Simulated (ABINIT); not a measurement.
# Beyond one shot: GaAs (F-43m), part 3 of 3

How far does self-consistency move the gap of GaAs (F-43m)?

ABINIT 10.8.3; PBE and many-body steps on it, plane waves. Known limits of the many-body steps: not at the basis limit; exchange with frozen shells missing; mesh may overstate the screening; screening runs away on this mesh; no spin-orbit coupling; coarse k mesh.

So far. Step 8 (evGW0, cycle 4): Against the cycle before, the gap moves by −0.001 eV. Step 11 (evGW, cycle 1): Against G0W0 in ABINIT (4×4×4 mesh, 69 bands, screening to 130.6 eV, Godby-Needs plasmon pole), the gap moves by +0.148 eV.

## 13. Screening, 4×4×4 mesh, 69 bands, screening to 130.6 eV

This step: RPA screening on PBE from quasiparticle energies, plane waves, norm-conserving pseudopotentials.

run.abi reads:

```
acell 3*1.0 Angstrom
rprim 
  0.000000000000 2.826850000000 2.826850000000
  2.826850000000 0.000000000000 2.826850000000
  2.826850000000 2.826850000000 0.000000000000
ntypat 2
znucl 31 33
natom 2
typat 1 2
xred 
  0.000000000000 0.000000000000 0.000000000000
  0.250000000000 0.250000000000 0.250000000000
pp_dirpath "pseudos"
pseudos "Ga.upf, As.upf"
ecut 38
ngkpt 4 4 4
nshiftk 1
shiftk 0 0 0
kptopt 1
chksymbreak 0
istwfk *1
occopt 1
irdwfk 1
optdriver 3
nband 69
ecuteps 4.8
inclvkb 2
awtr 1
symchi 1
irdqps 1
gwcalctyp 10
nqptdm 7
qptdm 
  0.2500000000 0.0000000000 0.0000000000
  0.5000000000 0.0000000000 0.0000000000
  0.2500000000 0.2500000000 0.0000000000
  0.5000000000 0.2500000000 0.0000000000
  -0.2500000000 0.2500000000 0.0000000000
  0.5000000000 0.5000000000 0.0000000000
  -0.2500000000 0.5000000000 0.2500000000
indata_prefix "in"
outdata_prefix "out"
tmpdata_prefix "tmp"
```

mrgscr.stdin reads:

```
2
merged
q0_SCR
out_SCR
1
```

Run with:

```bash
OMP_NUM_THREADS=1 mpirun -n 4 abinit run.abi > log; mrgscr < mrgscr.stdin
```

Numbers of over 12 decimals in the logs are rounded to 6 here.

Log:

```text
.Version 10.8.3 of ABINIT. v10.8.2 released Aug 2026.

 Symmetries : space group F-4 3 m (#216); Bravais cF (face-center cubic)
[... echo of the input left out ...]
== DATASET  1 ==================================================================
-   mpi_nproc: 4, omp_nthreads: 1 (-1 if OMP is not activated)

--- !DatasetInfo
iteration_state: {dtset: 1, }
dimensions: {natom: 2, nkpt: 8, mband: 69, nsppol: 1, nspinor: 1, nspden: 1, mpw: 3479, }
cutoff_energies: {ecut:  38.0, pawecutdg:  -1.0, }
[...]
q-point number  1        q = ( 0.250000, 0.000000, 0.000000) [r.l.u.]
--------------------------------------------------------------------------------
[... chi0 elements left out ...]
  Average fulfillment of the sum rule on Im[epsilon] for q-point    2 :     56.35  [%]

--------------------------------------------------------------------------------
  q-point number  2        q = ( 0.500000, 0.000000, 0.000000) [r.l.u.]
--------------------------------------------------------------------------------
[... chi0 elements left out ...]
  Average fulfillment of the sum rule on Im[epsilon] for q-point    3 :     50.18  [%]

 [... 5 further q-points ...]
```

It took 30 s on 4 MPI ranks of Intel Xeon at 2.80GHz (Skylake/Cascade Lake), shared host; peak memory 0.72 GiB; 2 min of CPU time.

This step gave:

```yaml
plasma_frequency: 29.23 eV
plane_waves_in_the_screening_matrix: 169
```

This screening reads the quasiparticle levels of the cycle before.

## 14. evGW, cycle 2

This step: evGW on PBE, plane waves, norm-conserving pseudopotentials.

Edit run.abi of step 13 so:

```diff
@@ -23,12 +23,10 @@
 irdwfk 1
-optdriver 3
+optdriver 4
 nband 69
-ecuteps 4.8
-inclvkb 2
-awtr 1
-symchi 1
-irdqps 1
 gwcalctyp 10
-nqptdm 7
-qptdm 
+ecutsigx 38
+symsigma 1
+nkptgw 8
+kptgw 
+  0.0000000000 0.0000000000 0.0000000000
   0.2500000000 0.0000000000 0.0000000000
@@ -40,2 +38,15 @@
   -0.2500000000 0.5000000000 0.2500000000
+bdgw 
+  12 18
+  12 18
+  12 18
+  12 18
+  12 18
+  12 18
+  12 18
+  12 18
+ecuteps 4.8
+irdscr 1
+ppmodel 1
+irdqps 1
 indata_prefix "in"
```

Run with:

```bash
OMP_NUM_THREADS=1 mpirun -n 4 abinit run.abi > log
```

Log:

```text
.Version 10.8.3 of ABINIT. v10.8.2 released Aug 2026.

 Symmetries : space group F-4 3 m (#216); Bravais cF (face-center cubic)
[... echo of the input left out ...]
== DATASET  1 ==================================================================
-   mpi_nproc: 4, omp_nthreads: 1 (-1 if OMP is not activated)

--- !DatasetInfo
iteration_state: {dtset: 1, }
dimensions: {natom: 2, nkpt: 8, mband: 69, nsppol: 1, nspinor: 1, nspden: 1, mpw: 3479, }
cutoff_energies: {ecut:  38.0, pawecutdg:  -1.0, }
[...]
.  kptgw no:  3; Maximum DeltaE = (   0.002   0.000) for band index:  1
[...]
.  kptgw no:  7; Maximum DeltaE = (   0.002   0.000) for band index:  1
.  kptgw no:  8; Maximum DeltaE = (  -0.000   0.000) for band index:  7

== END DATASET(S) ==============================================================
================================================================================

 -outvars: echo values of variables after computation  --------
           etotal      0.0000000000E+00
            nband          69
             nkpt           8
          spgroup         216
 [... the other variables as echoed above ...]

 Calculation completed.
```

Run time: 63 s. Hardware: 4 MPI ranks; peak memory 1 GiB; 4.2 min of CPU time.

This step gave:

- quasiparticle gap on the mesh: 1.307 eV
- gap of the density functional on the mesh: 0.5135 eV
- k of the valence top: 0, 0, 0
- k of the conduction bottom: 0, 0, 0
- least direct quasiparticle gap on the computed points: 1.307 eV

Against the cycle before, the gap moves by +0.003 eV.

## 15. Side by side

Times are wall times on 4 MPI ranks of Intel Xeon at 2.80GHz (Skylake/Cascade Lake), shared host, good to a factor of about two. A run's time includes the screening step that it read.

| run | mesh | bands | screening cutoff (eV) | DFT gap (eV) | gap on the mesh (eV) | direct (eV) | ε∞ used | time |
| --- | --- | --- | --- | --- | --- | --- | --- | --- |
| G0W0 | 4×4×4 | 69 | 130.6 | 0.513 | 1.156 | 1.156 | 138.63 | 69 s |
| evGW0, cycle 1 | 4×4×4 | 69 | 130.6 | 0.513 | 1.320 | 1.320 | 138.63 | 2.4 min |
| evGW0, cycle 2 | 4×4×4 | 69 | 130.6 | 0.513 | 1.225 | 1.225 | 138.63 | 2.1 min |
| evGW0, cycle 3 | 4×4×4 | 69 | 130.6 | 0.513 | 1.236 | 1.236 | 138.63 | 2.5 min |
| evGW0, cycle 4 | 4×4×4 | 69 | 130.6 | 0.513 | 1.235 | 1.235 | 138.63 | 3.1 min |
| evGW, cycle 1 | 4×4×4 | 69 | 130.6 | 0.513 | 1.304 | 1.304 | 61.48 | 1.9 min |
| evGW, cycle 2 | 4×4×4 | 69 | 130.6 | 0.513 | 1.307 | 1.307 | 58.04 | 1.7 min |

## 16. Summary of results

```yaml
g0w0: 1.156 eV
evgw0_cycle_1: 1.320 eV
evgw0_cycle_2: 1.225 eV
evgw0_cycle_3: 1.236 eV
evgw0_cycle_4: 1.235 eV
evgw_cycle_1: 1.304 eV
evgw_cycle_2: 1.307 eV
known_limits: not at the basis limit; exchange with frozen shells missing; mesh may overstate the screening; screening runs away on this mesh; no spin-orbit coupling; coarse k mesh
```

**Reading.** Only the bands that the input lists are updated; the others, empty or deep, keep the functional's energies or take a rigid shift. The evGW loop starts from the last levels of evGW0, so its cycles and time come on top of those. evGW0 ends at 1.24 eV, +0.08 eV from G0W0, after 4 cycles that took 6.4 min beside the first screening; the last moved the gap by 0.001 eV. evGW ends at 1.31 eV, +0.15 eV from G0W0, after 2 cycles that took 3.6 min beside the first screening; the last moved the gap by 0.003 eV. The first cycle of evGW0 takes the full correction, without the factor Z, so it overshoots the one-shot value. Against experiment, by evGW, cycle 2: the direct gap of 1.31 eV lies −0.20 eV from the measured 1.51 eV (exciton, 77 K, 2020); the direct gap of 1.31 eV lies −0.11 eV from the measured 1.412 ± 0.01 eV (direct, 300 K, 2008); the direct gap of 1.31 eV lies −0.11 eV from the measured 1.42 eV (direct, 300 K, 2004); the direct gap of 1.31 eV lies −0.11 eV from the measured 1.418 ± 0.005 eV (direct, 300 K, 2008). An exciton line or allowed optical edge lies below the quasiparticle gap by the binding energy; a forbidden edge can push the onset above it. These are gaps on the mesh, at modest bands and cutoff. The calculation has static nuclei and no excitons; a measured gap holds zero-point and thermal motion, which mostly lowers it. Bands and cutoff are finite, so the gap is not at the basis limit. The miss can reach some tenths of an eV and take either sign; the mesh is an error of its own. The 4×4×4 mesh is coarse for this cell, which bears on the long-range parts of exchange and screening. The norm-conserving file of at least one element keeps a d shell over frozen s and p shells of the same row. Exchange with those shells is missing from the self-energy, an error of 0.3 to 0.9 eV in cases checked, whose sign depends on which edge lies on those atoms. For the PBE start: The RPA ε∞ on this mesh reaches over 25; with a narrow direct gap a coarse mesh can overstate it, and the correction is then too small. For the PBE start: On this mesh the RPA ε∞ passes 90, more than nearly any semiconductor shows; a coarse mesh does this where one point with a narrow direct gap carries much weight. The screening is then too strong, and the G0W0 gap should not be taken as the material's. In the updated screening the q = 0 part is built from Kohn-Sham bands under a rigid shift, the other q from the quasiparticle levels. The many-body steps are scalar-relativistic: spin-orbit coupling is not in them.

[Paths, hosts, dates, memory and timing lines, banners, echoed tables and standing remarks are left out of the program output.]

[Logs are printed without paths, hosts, clocks, repeated set-up lines and the standing remarks that a program may print on its own settings, such as how far it seeks lower states.]

[Runs of the session that timed out or met a known fault of the program may be left out.]

[Hosts, paths, dates, database ids (printed as entryN), source tags and the programs' standing remarks are cut or masked in the printed files.]

[G0W0 gaps are taken among the corrected bands and points alone; a level outside them can change the order at an edge.]

[Where the unnamed code stands beside ABINIT at settings called matched, ABINIT's density can come from a denser mesh and the files from another edition; pairs whose starting gaps differed by over 0.03 eV were left out, so agreement reads better than it is.]
